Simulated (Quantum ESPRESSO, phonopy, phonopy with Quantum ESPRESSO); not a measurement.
Computed results, one entry a study.

## SiC (F-43m): a volume series of phonon spectra

It takes space group F-43m (No. 216, cubic). Conventional cell: a = 4.328 Å, b = 4.328 Å, c = 4.328 Å, α = 90.00°, β = 90.00°, γ = 90.00°. Si has 4 C at 1.87 Å nearest. Nearest to C lie 4 Si at 1.87 Å. Farther neighbours are not listed.

| Item | Value |
| --- | --- |
| method | DFT LDA, scalar-relativistic, plane waves, GBRV ultrasoft pseudopotentials |
| program | Quantum ESPRESSO 7.5, phonopy with Quantum ESPRESSO 4.10.0 / 7.5 and phonopy 4.10.0 |
| settings of one run | cutoff 45 Ry, 8×8×8 k-mesh, fixed occupations, 2×2×2 supercell, supercell k mesh 4×4×4, displacement 0.02 Å |
| notes | The printed pressures lie 0.11 GPa below −dE/dV of the same runs on average, in a series that spans 18 GPa: energy and stress disagree, as they do when the basis is incomplete, so the pressures are not converged. |
| volume expansion coefficient at 300 K | 6.47 1e-6/K |
| isothermal bulk modulus at 300 K | 223.5 GPa |
| C_P at 300 K | 13.61 J/mol-atom/K |
| Grüneisen parameter at 300 K | 0.655 |
| mean mode Grüneisen parameter at 300 K | 0.64 |

Near room temperature SiC expands by 6.47 × 10⁻⁶/K in volume by LDA, with C_P = 13.6 J/(mol K) per mole of atoms and B_T = 224 GPa. The q-mesh is coarse, and the expansion can converge slowly with it.

Wall times in the study that this comes from, which may hold more runs than are used here (LDA, SiC, cutoff 45 Ry), on shared hosts:

| program | run | atoms | k-mesh | supercell | hardware | runs | wall time |
| --- | --- | --- | --- | --- | --- | --- | --- |
| Quantum ESPRESSO's pw.x | SCF | 2 | 8×8×8 | – | 8 MPI ranks of Arm Neoverse V1 | 1 | 1.4 s |
| Quantum ESPRESSO's pw.x | cell relaxation | 2 | 10×10×10 | – | 8 MPI ranks of Arm Neoverse V1 | 1 | 4.4 s |
| Quantum ESPRESSO's pw.x | SCF | 2 | 10×10×10 | – | 8 MPI ranks of Arm Neoverse V1 | 6 | 1.7 to 2.1 s each |
| Quantum ESPRESSO's ph.x | phonons by linear response | 2 | 10×10×10 | – | 8 MPI ranks of Arm Neoverse V1 | 6 | 12 to 13 s each |
| Quantum ESPRESSO's pw.x | SCF | 16 in the unit cell | 4×4×4 | 2×2×2 | 4 MPI ranks of Arm Neoverse V1 | 7 | 59 to 84 s each |

Each time is that of one step. Some steps read the files of earlier runs, which need not all be listed here.

[Hosts, paths, dates, database ids (printed as entryN), source tags and the programs' standing remarks are cut or masked in the printed files.]

[A step with changed settings may run another functional than the one named; its input shows which.]
